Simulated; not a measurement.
# Optical spectrum of NiSeS (model structure), level by level

Aim: to see which settings the spectrum of NiSeS (model structure) depends on, and what each costs. The cell was made here by substitution or stacking, whether or not such a phase is known.

Method: DFT, PBE, plane-wave PAW, default files, scalar-relativistic, independent-particle optical response without local fields.

In doubt: masses and optical values from hybrid runs of this build are listed as unsure, which bears on optical spectra.

### 1. Set-up

The cell holds 3 atoms: 1 Se, 1 Ni and 1 S. Cell: a = 3.572 Å, b = 3.572 Å, c = 28.733 Å, α = 90.0°, β = 90.0°, γ = 120.0°. All Pt replaced by Ni in a single layer of PtSeS. Vacuum lies along c. The height across the vacuum is the one that the program set for its solve, not the one typed.

### 2. Relaxation

The structure was built or cut out here, so it is relaxed before any spectrum is computed.

This step: DFT, PBE, plane-wave PAW, default files, scalar-relativistic, relaxation.

input.yaml reads:

```yaml
crystal:
  lattice:
    - [3.57231492, 0.0, 0.0]
    - [-1.78615746, 3.09371547, 0.0]
    - [0.0, 0.0, 18.54275283]
  atoms:
    - { symbol: Se, position: [0.0, 0.0, 0.56651336] }
    - { symbol: Ni, position: [0.33333333, 0.66666667, 0.49656398], spin: 1.0 }
    - { symbol: S, position: [0.66666667, 0.33333333, 0.43348664] }
  periodic: [true, true, false]
magnetization:
  spin_polarized: true
kpoints:
  mp_grid: { grid: [9, 9, 1] }
scf:
  occupations: { method: fermi_dirac, width: 0.05 }
hamiltonian:
  xc: pbe
  pseudopotentials: { kind: paw }
output:
  forces: true
  stress: true
relax:
  f_tol: 0.02
  max_steps: 50
  cell: {}
```

On the command line:

```bash
dft run input.yaml --threads 4 --pin off --max-ram 8192MiB --backend cpu --events-out ev --progress --plain --runs-dir out
```

Numbers of over 12 decimals in the logs are rounded to 6 here.

The log of the run:

```text
[...]
F+E_penalty+E_count = -12211.54706467 eV   max|allowed force component| = 8.084e-3 eV/Å   (the final SCF, on the basis selected at the relaxed cell)
  cell:  # Å, volume = 294.7104 Å³
    - [3.441432, -9.68728910189999e-18, 0]
    - [-1.720716, 2.980367, 0]
    - [0, 0, 28.733363]
  atoms:
    - { symbol: Se, position: [0, 0, 0.364896] }
    - { symbol: Ni, position: [0.333333, 0.666667, 0.320081] }
    - { symbol: S, position: [0.666667, 0.333333, 0.280814] }
[key lines of the parts left out:]
SCF converged after 13 iterations
Magnetization: -0.0000 μB (20.0000 up, 20.0000 down)
Free energy (F): -12211.547065 eV
Fermi energy:    -5.250339 eV
P = ½ c Tr σ = -0.0260 N/m
```

Elapsed: 19 s, on 4 threads of AMD EPYC 9R14 (Zen 4), shared host; peak memory 0.75 GiB.

With the open boundary the program solves in a cell lengthened to 28.7 Å along the normal; volumes below are of that cell.

Step by step:

| step | energy less that of the first step (eV) | largest force component (eV/Å) | volume (Å³) |
| --- | --- | --- | --- |
| 1 | 0.0000 | 0.8416 | 317.55 |
| 2 | -0.1261 | 0.2523 | 306.31 |
| 3 | -0.1523 | 0.0915 | 293.45 |
| 4 | -0.1531 | 0.0083 | 294.71 |
| 5* | -0.1525 | 0.0081 | 294.71 |

Relaxation steps marked * repeat the geometry before them on a plane-wave basis chosen anew for their cell, so energy and pressure can jump there.

Forces are held to the 6 operations that the run works with; a distortion that breaks them can't arise in this run.

| cell as run | before | after | change |
| --- | --- | --- | --- |
| a (Å) | 3.572 | 3.441 | -3.7 % |
| b (Å) | 3.572 | 3.441 | -3.7 % |

The atoms that moved most (Å, along periodic axes as changes of fractional coordinates times the final cell, across vacuum about the mean position):

| atom | dx | dy | dz | length |
| --- | --- | --- | --- | --- |
| S3 | 0.000 | 0.000 | 0.031 | 0.031 |
| Se1 | 0.000 | 0.000 | -0.020 | 0.020 |
| Ni2 | 0.000 | 0.000 | -0.011 | 0.011 |

The relaxed structure:

```xyz
3
Lattice="3.4414 0.0000 0.0000 -1.7207 2.9804 0.0000 0.0000 0.0000 28.7334" Properties=species:S:1:pos:R:3
Se    0.0000    0.0000   10.4847
Ni    0.0000    1.9869    9.1970
S     1.7207    0.9935    8.0687
```

The relaxation ends with a largest force component of 0.0081 eV/Å. The starting moments have collapsed: the run ends non-magnetic.

### 3. Spectrum

The spectrum is a sum over vertical transitions between filled and empty bands at the fixed density, so many empty bands are needed.

This step: DFT, PBE, plane-wave PAW, default files, scalar-relativistic, independent-particle optical response without local fields.

input.yaml reads:

```yaml
crystal:
  lattice:
    - [3.4414319046, 0.0, 0.0]
    - [-1.7207159523, 2.9803674548, 0.0]
    - [0.0, 0.0, 28.7333631775]
  atoms:
    - { symbol: Se, position: [0.0, 0.0, 0.3648955819] }
    - { symbol: Ni, position: [0.3333333333, 0.6666666667, 0.3200807449] }
    - { symbol: S, position: [0.6666666667, 0.3333333333, 0.2808144093] }
  periodic: [true, true, false]
kpoints:
  mp_grid: { grid: [9, 9, 1] }
scf:
  occupations: { method: fixed }
hamiltonian:
  xc: pbe
  pseudopotentials: { kind: paw }
output:
  optics:
    e_range: [0, 10]
    de: 0.05
    sigma: 0.05
    nscf_kmesh: { grid: [18, 18, 1] }
    bands: { spectra_wanted_up_to: 10 }
```

The log of the run:

```text
[...]
Crystal: 3 atoms, lattice volume = 294.710 Å³
Basis set: ecut = 420 eV, 5737 PW (Γ)
Bands: 24, of which v1, the nominal top of the filled ones, is band 20 counted from 1 (19 counted from 0)
[...]
k-points: 12 of 81 (time reversal used)
[...]
SCF 1 converged in 15 iterations: F = -12211.546690 eV  dr2 = 9.00e-13
[...]
SCF converged after 15 iterations
Free energy (F): -12211.546690 eV
[...]
Fermi energy:    -5.384855 eV
[...]
(head of the table of spectra)
# eps_inf(xx yy zz) = 8.412464 8.412464 2.750891
# eps_inf_bands = all
# eps_inf_summed_bands(xx yy zz) = 8.382936 8.382936 2.716752
# eps_inf_completed(xx yy zz) = 8.412464 8.412464 2.750891
# k_sum = mesh_cells
# eps2_relative_error = 0.0006
# eps_inf_relative_error = 0.0038
# f_sum_n_eff(xx yy zz) = 14.165392 14.165392 13.730036 of n_electrons = 40.000000
# f_sum_n_eff_momentum_only(xx yy zz) = 13.776616 13.776616 13.545350
# n_bands = 45
# n_bands_set_by = photon_energy
# valid_up_to_ev = 14.479074
# evaluated_top_ev = 121.000000
# all_electron_strengths = true
# band_completion = completed
# lanczos_steps = 10
# wanted_up_to_ev = 10.000000
# change_inside_cells = 0.0007 (estimated)
```

Wall time 32 s (4 threads); peak memory 1.3 GiB.

Numbers from this step:

- static polarisability along x: 16.95 Å
- onset (0.5 % absorbance, or the direct gap if higher): 0.7678 eV
- strongest absorbance peak: 1.099 eV
- peak absorbance: 19.06 %
- least direct gap on the mesh: 0.7678 eV
- bands summed: 45
- spectra valid up to: 14.48 eV
- program's estimate of the k-sum error in Im epsilon: 0.06 %
- electrons in the f-sum: 14.17

The absorbance of the free sheet, E ∥ x or y has structure finer than the step of the table below, so its rows give means over 0.25 eV, whole bins alone (the curve runs from 0 to 10 eV). Peaks (eV: height): 1.100: 19.1, 3.150: 12.3, 3.750: 9.18, 5.100: 6.50, 7.800: 13.0, 9.100: 9.98.

The absorbance of the free sheet, E ∥ x or y by photon energy; means over each step:

photon energy (eV), absorbance of the free sheet, E ∥ x or y (%) and a bar:
```
     0.25        0.0 
     0.50        0.0 
     0.75        6.7 #############
     1.00       15.3 ##############################
     1.25       15.3 ##############################
     1.50       11.3 ######################
     1.75       10.9 #####################
     2.00        8.2 ################
     2.25        8.8 #################
     2.50        8.2 ################
     2.75        8.4 ################
     3.00        9.9 ###################
     3.25        8.7 #################
     3.50        7.1 ##############
     3.75        7.5 ###############
     4.00        4.1 ########
     4.25        3.6 #######
     4.50        3.7 #######
     4.75        3.4 #######
     5.00        4.8 #########
     5.25        5.8 ###########
     5.50        4.9 ##########
     5.75        4.0 ########
     6.00        3.7 #######
     6.25        3.2 ######
     6.50        6.4 #############
     6.75        8.6 #################
     7.00        9.6 ###################
     7.25        9.3 ##################
     7.50        9.6 ###################
     7.75       11.5 #######################
     8.00       10.5 ####################
     8.25        8.3 ################
     8.50        7.7 ###############
     8.75        8.3 ################
     9.00        9.1 ##################
     9.25        9.4 ##################
     9.50        9.2 ##################
     9.75        9.6 ###################
```

### 4. PBE on a coarse mesh, 8×8×1

To tell the functional's effect from that of the sum over k, the base functional is repeated as a sum at the points of a coarse mesh.

input.yaml, the sections that differ from step 3:

```yaml
kpoints:
  mp_grid: { grid: [5, 5, 1] }
scf:
  occupations: { method: fixed }
  n_extra_bands: 16
output:
  optics:
    e_range: [0, 10]
    de: 0.05
    sigma: 0.15
    nscf_kmesh: { grid: [8, 8, 1] }
    kdotp_interpolation: "off"
    bands: scf
# crystal, hamiltonian: as in step 3
```

The log of the run:

```text
[...]
Crystal: 3 atoms, lattice volume = 294.710 Å³
Basis set: ecut = 420 eV, 5737 PW (Γ)
Bands: 36, of which v1, the nominal top of the filled ones, is band 20 counted from 1 (19 counted from 0)
[...]
k-points: 5 of 25 (time reversal used)
[...]
SCF 1 converged in 15 iterations: F = -12211.479651 eV  dr2 = 9.66e-12
[...]
SCF converged after 15 iterations
Free energy (F): -12211.479651 eV
[...]
Fermi energy:    -5.373191 eV
[...]
(head of the table of spectra)
# eps_inf(xx yy zz) = 7.077146 7.077146 2.701959
# eps_inf_bands = summed_by_request
# eps_inf_summed_bands(xx yy zz) = 7.077146 7.077146 2.701959
# k_sum = mesh_points (output.optics.kdotp_interpolation: off)
# eps_inf_relative_error = 0.3193
# f_sum_n_eff(xx yy zz) = 12.531658 12.531658 11.884835 of n_electrons = 40.000000
# f_sum_n_eff_momentum_only(xx yy zz) = 12.002479 12.002479 11.473799
# n_bands = 36
# valid_up_to_ev = 10.535738
# evaluated_top_ev = 116.650000
# all_electron_strengths = true
```

Wall time 4 s (4 threads); peak memory 0.61 GiB.

Read-outs, printed or worked out from the files:

```
static polarisability along x : 13.90 Å
least direct gap on the mesh  : 0.9635 eV
bands summed                  : 36
spectra valid up to           : 10.54 eV
electrons in the f-sum        : 12.53
```

The sum runs over mesh points 0.26 Å⁻¹ apart with no interpolation, so peaks are partly noise of the mesh and static values carry its error.

The absorbance of the free sheet has structure finer than the step of the table below, so its rows give means over 0.25 eV, whole bins alone (the curve runs from 0 to 10 eV). Peaks (eV: height): base run 1.100: 19.1, 3.150: 12.3, 3.750: 9.18, 5.100: 6.50, 7.800: 13.0, 9.100: 9.98; PBE on a coarse mesh, 8×8×1 1.350: 20.3, 2.200: 10.4, 3.150: 12.0, 6.650: 11.4, 7.200: 9.97, 7.950: 14.9, 9.050: 11.6.

The runs together. The absorbance of the free sheet by photon energy; means over each step:

| photon energy (eV) | base run (%) | PBE on a coarse mesh, 8×8×1 (%) |
| --- | --- | --- |
| 0.25 | 0 | 0 |
| 0.50 | 0.0107 | 0.00440 |
| 0.75 | 6.69 | 1.47 |
| 1.00 | 15.3 | 11.4 |
| 1.25 | 15.3 | 18.4 |
| 1.50 | 11.3 | 13.5 |
| 1.75 | 10.9 | 8.78 |
| 2.00 | 8.19 | 6.96 |
| 2.25 | 8.78 | 9.59 |
| 2.50 | 8.15 | 8.66 |
| 2.75 | 8.40 | 8.78 |
| 3.00 | 9.86 | 9.10 |
| 3.25 | 8.68 | 9.46 |
| 3.50 | 7.14 | 6.57 |
| 3.75 | 7.53 | 7.01 |
| 4.00 | 4.07 | 4.60 |
| 4.25 | 3.55 | 3.12 |
| 4.50 | 3.69 | 3.99 |
| 4.75 | 3.35 | 3.56 |
| 5.00 | 4.81 | 4.35 |
| 5.25 | 5.79 | 5.74 |
| 5.50 | 4.88 | 5.01 |
| 5.75 | 3.97 | 4.38 |
| 6.00 | 3.71 | 2.89 |
| 6.25 | 3.19 | 3.16 |
| 6.50 | 6.44 | 6.94 |
| 6.75 | 8.56 | 10.7 |
| 7.00 | 9.57 | 8.25 |
| 7.25 | 9.30 | 9.31 |
| 7.50 | 9.64 | 8.46 |
| 7.75 | 11.5 | 8.93 |
| 8.00 | 10.5 | 13.5 |
| 8.25 | 8.34 | 7.66 |
| 8.50 | 7.68 | 7.68 |
| 8.75 | 8.27 | 8.57 |
| 9.00 | 9.12 | 10.9 |
| 9.25 | 9.44 | 7.93 |
| 9.50 | 9.19 | 8.76 |
| 9.75 | 9.62 | 8.65 |

The static polarisability goes from 16.9 to 13.9 Å and the least direct gap goes from 0.768 to 0.963 eV, in 12 % of the base run's time. The lines are 0.15 eV wide here and 0.05 eV there, which moves peaks by itself.

### 5. Hybrid HSE06

A hybrid functional mixes in exact exchange, which opens the gap towards quasiparticle values at a higher cost.

This step: DFT, HSE06, plane-wave PAW, default files, scalar-relativistic, independent-particle optical response without local fields.

input.yaml: that of step 4 with these lines changed.

```diff
@@ -16,3 +16,3 @@
 hamiltonian:
-  xc: pbe
+  xc: hse06
   pseudopotentials: { kind: paw }
@@ -23,4 +23,3 @@
     sigma: 0.15
-    nscf_kmesh: { grid: [8, 8, 1] }
-    kdotp_interpolation: "off"
+    nscf_kmesh: { grid: [9, 9, 1] }
     bands: scf
```

The log of the run:

```text
[...]
Crystal: 3 atoms, lattice volume = 294.710 Å³
Basis set: ecut = 420 eV, 5737 PW (Γ)
Bands: 36, of which v1, the nominal top of the filled ones, is band 20 counted from 1 (19 counted from 0)
[...]
k-points: 5 of 25 (time reversal used)
[...]
SCF 4 converged in 6 iterations: F = -12211.416654 eV  dr2 = 8.54e-12
[...]
Free energy (F): -12211.416654 eV
[...]
Fermi energy:    -5.819012 eV
[...]
(head of the table of spectra)
# eps_inf(xx yy zz) = 4.944545 4.944545 2.247975
# eps_inf_bands = summed_by_request
# eps_inf_summed_bands(xx yy zz) = 4.944545 4.944545 2.247975
# k_sum = mesh_points (a hybrid's exchange is known at the k-points alone)
# f_sum_n_eff(xx yy zz) = 14.236342 14.236342 13.069141 of n_electrons = 40.000000
# f_sum_n_eff_momentum_only(xx yy zz) = 10.464072 10.464072 9.815853
# n_bands = 36
# valid_up_to_ev = 7.456388
# evaluated_top_ev = 123.550000
# all_electron_strengths = true
```

Elapsed: 7.5 min, on 4 threads; peak memory 3.1 GiB.

Numbers from this step:

| Item | Value |
| --- | --- |
| static polarisability along x | 9.019 Å |
| least direct gap on the mesh | 1.292 eV |
| spectra valid up to | 7.456 eV |
| electrons in the f-sum | 14.24 |

The sum runs over mesh points 0.23 Å⁻¹ apart with no interpolation, so peaks are partly noise of the mesh and static values carry its error.

The runs together. Absorbance of the free sheet against photon energy; read off at these points:

| photon energy (eV) | yardstick (%) | hybrid HSE06 (%) |
| --- | --- | --- |
| 0.500 | 2.0e-4 | 0 |
| 0.750 | 0.685 | 0 |
| 1.000 | 12.2 | 0.185 |
| 1.250 | 18.8 | 8.65 |
| 1.350 | 20.3 | 8.83 |
| 1.500 | 13.0 | 4.19 |
| 1.750 | 9.27 | 16.4 |
| 1.850 | 8.65 | 23.1 |
| 2.000 | 5.70 | 16.2 |
| 2.250 | 10.0 | 13.7 |
| 2.500 | 8.55 | 10.3 |
| 2.750 | 9.17 | 3.32 |
| 3.000 | 8.69 | 15.4 |
| 3.100 | 11.3 | 17.6 |
| 3.150 | 12.0 | 15.8 |
| 3.250 | 10.0 | 8.62 |
| 3.500 | 6.70 | 7.31 |
| 3.750 | 6.98 | 12.2 |
| 4.000 | 4.70 | 7.77 |
| 4.250 | 2.87 | 7.68 |
| 4.500 | 3.96 | 7.25 |
| 4.750 | 3.63 | 3.71 |
| 5.000 | 4.35 | 4.84 |
| 5.250 | 5.97 | 4.92 |
| 5.500 | 4.78 | 6.05 |
| 5.750 | 4.35 | 5.98 |
| 6.000 | 2.69 | 4.71 |
| 6.250 | 3.38 | 6.06 |
| 6.500 | 6.67 | 5.99 |
| 6.650 | 11.4 | 4.51 |
| 6.750 | 10.9 | 5.06 |
| 7.000 | 7.44 | 5.27 |
| 7.250 | 9.54 | 2.37 |
| 7.500 | 8.61 | - |
| 7.750 | 7.93 | - |
| 7.950 | 14.9 | - |
| 8.000 | 14.8 | - |
| 8.250 | 6.85 | - |
| 8.500 | 7.50 | - |
| 8.750 | 8.17 | - |
| 9.000 | 11.6 | - |
| 9.050 | 11.6 | - |
| 9.250 | 7.23 | - |
| 9.500 | 8.94 | - |
| 9.750 | 8.60 | - |
| 10.000 | 9.09 | - |

Against “PBE on a coarse mesh, 8×8×1”: The static polarisability goes from 13.9 to 9.02 Å and the least direct gap goes from 0.963 to 1.29 eV, at 114 times that run's time.

### 6. Functional PBEsol

The cell stays as it is, so only the potential changes with the functional.

This step: DFT, PBEsol, plane-wave PAW, default files, scalar-relativistic, independent-particle optical response without local fields.

input.yaml: that of step 5 with these lines changed.

```diff
@@ -11,8 +11,7 @@
 kpoints:
-  mp_grid: { grid: [5, 5, 1] }
+  mp_grid: { grid: [9, 9, 1] }
 scf:
   occupations: { method: fixed }
-  n_extra_bands: 16
 hamiltonian:
-  xc: hse06
+  xc: pbesol
   pseudopotentials: { kind: paw }
@@ -22,4 +21,4 @@
     de: 0.05
-    sigma: 0.15
-    nscf_kmesh: { grid: [9, 9, 1] }
-    bands: scf
+    sigma: 0.05
+    nscf_kmesh: { grid: [18, 18, 1] }
+    bands: { spectra_wanted_up_to: 10 }
```

The log of the run:

```text
[...]
Crystal: 3 atoms, lattice volume = 294.710 Å³
Basis set: ecut = 420 eV, 5737 PW (Γ)
Bands: 24, of which v1, the nominal top of the filled ones, is band 20 counted from 1 (19 counted from 0)
[...]
k-points: 12 of 81 (time reversal used)
[...]
SCF 1 converged in 15 iterations: F = -12114.797275 eV  dr2 = 6.21e-12
[...]
SCF converged after 15 iterations
Free energy (F): -12114.797275 eV
[...]
Fermi energy:    -5.404254 eV
[...]
(head of the table of spectra)
# eps_inf(xx yy zz) = 8.822265 8.822265 2.761008
# eps_inf_bands = all
# eps_inf_summed_bands(xx yy zz) = 8.793002 8.793002 2.727201
# eps_inf_completed(xx yy zz) = 8.822265 8.822265 2.761008
# k_sum = mesh_cells
# eps2_relative_error = 0.0006
# eps_inf_relative_error = 0.0038
# f_sum_n_eff(xx yy zz) = 14.195672 14.195672 13.767175 of n_electrons = 40.000000
# f_sum_n_eff_momentum_only(xx yy zz) = 13.810110 13.810110 13.589397
# n_bands = 45
# n_bands_set_by = photon_energy
# valid_up_to_ev = 14.487626
# evaluated_top_ev = 120.650000
# all_electron_strengths = true
# band_completion = completed
# lanczos_steps = 10
# wanted_up_to_ev = 10.000000
# change_inside_cells = 0.0007 (estimated)
```

Run time: 32 s. Hardware: 4 threads; peak memory 1.4 GiB.

Numbers from this step:

- static polarisability along x: 17.89 Å
- onset (0.5 % absorbance, or the direct gap if higher): 0.7481 eV
- strongest absorbance peak: 1.068 eV
- peak absorbance: 19.50 %
- least direct gap on the mesh: 0.7481 eV
- bands summed: 45
- spectra valid up to: 14.49 eV
- electrons in the f-sum: 14.20

The absorbance of the free sheet has structure finer than the step of the table below, so its rows give means over 0.5 eV, whole bins alone (the curve runs from 0 to 10 eV). Peaks (eV: height): base run 1.10: 19.1, 3.15: 12.3, 3.75: 9.18, 5.10: 6.50, 7.80: 13.0, 9.10: 9.98; functional PBEsol 1.05: 19.3, 3.10: 12.3, 3.75: 8.94, 5.15: 6.72, 7.70: 13.4, 9.05: 10.1.

The runs together. The absorbance of the free sheet by photon energy; means over each step:

| photon energy (eV) | base run (%) | functional PBEsol (%) |
| --- | --- | --- |
| 0.5 | 0.749 | 1.26 |
| 1.0 | 14.3 | 14.8 |
| 1.5 | 12.0 | 11.7 |
| 2.0 | 8.89 | 8.80 |
| 2.5 | 8.34 | 8.31 |
| 3.0 | 9.73 | 9.83 |
| 3.5 | 7.35 | 7.30 |
| 4.0 | 4.66 | 4.61 |
| 4.5 | 3.59 | 3.52 |
| 5.0 | 4.68 | 4.64 |
| 5.5 | 4.72 | 4.71 |
| 6.0 | 3.51 | 3.96 |
| 6.5 | 6.28 | 7.49 |
| 7.0 | 9.31 | 9.35 |
| 7.5 | 9.91 | 10.4 |
| 8.0 | 10.4 | 9.88 |
| 8.5 | 7.83 | 7.83 |
| 9.0 | 9.11 | 9.20 |
| 9.5 | 9.27 | 9.36 |

The static polarisability goes from 16.9 to 17.9 Å, the least direct gap goes from 0.768 to 0.748 eV, the onset goes from 0.768 to 0.748 eV and the strongest peak goes from 1.10 to 1.07 eV, at about the same cost.

[end of part 1 of 2]

[Logs are printed without paths, hosts, clocks, repeated set-up lines and the standing remarks that a program may print on its own settings, such as how far it seeks lower states.]

[Hosts, paths, dates, database ids (printed as entryN), source tags and the programs' standing remarks are cut or masked in the printed files.]
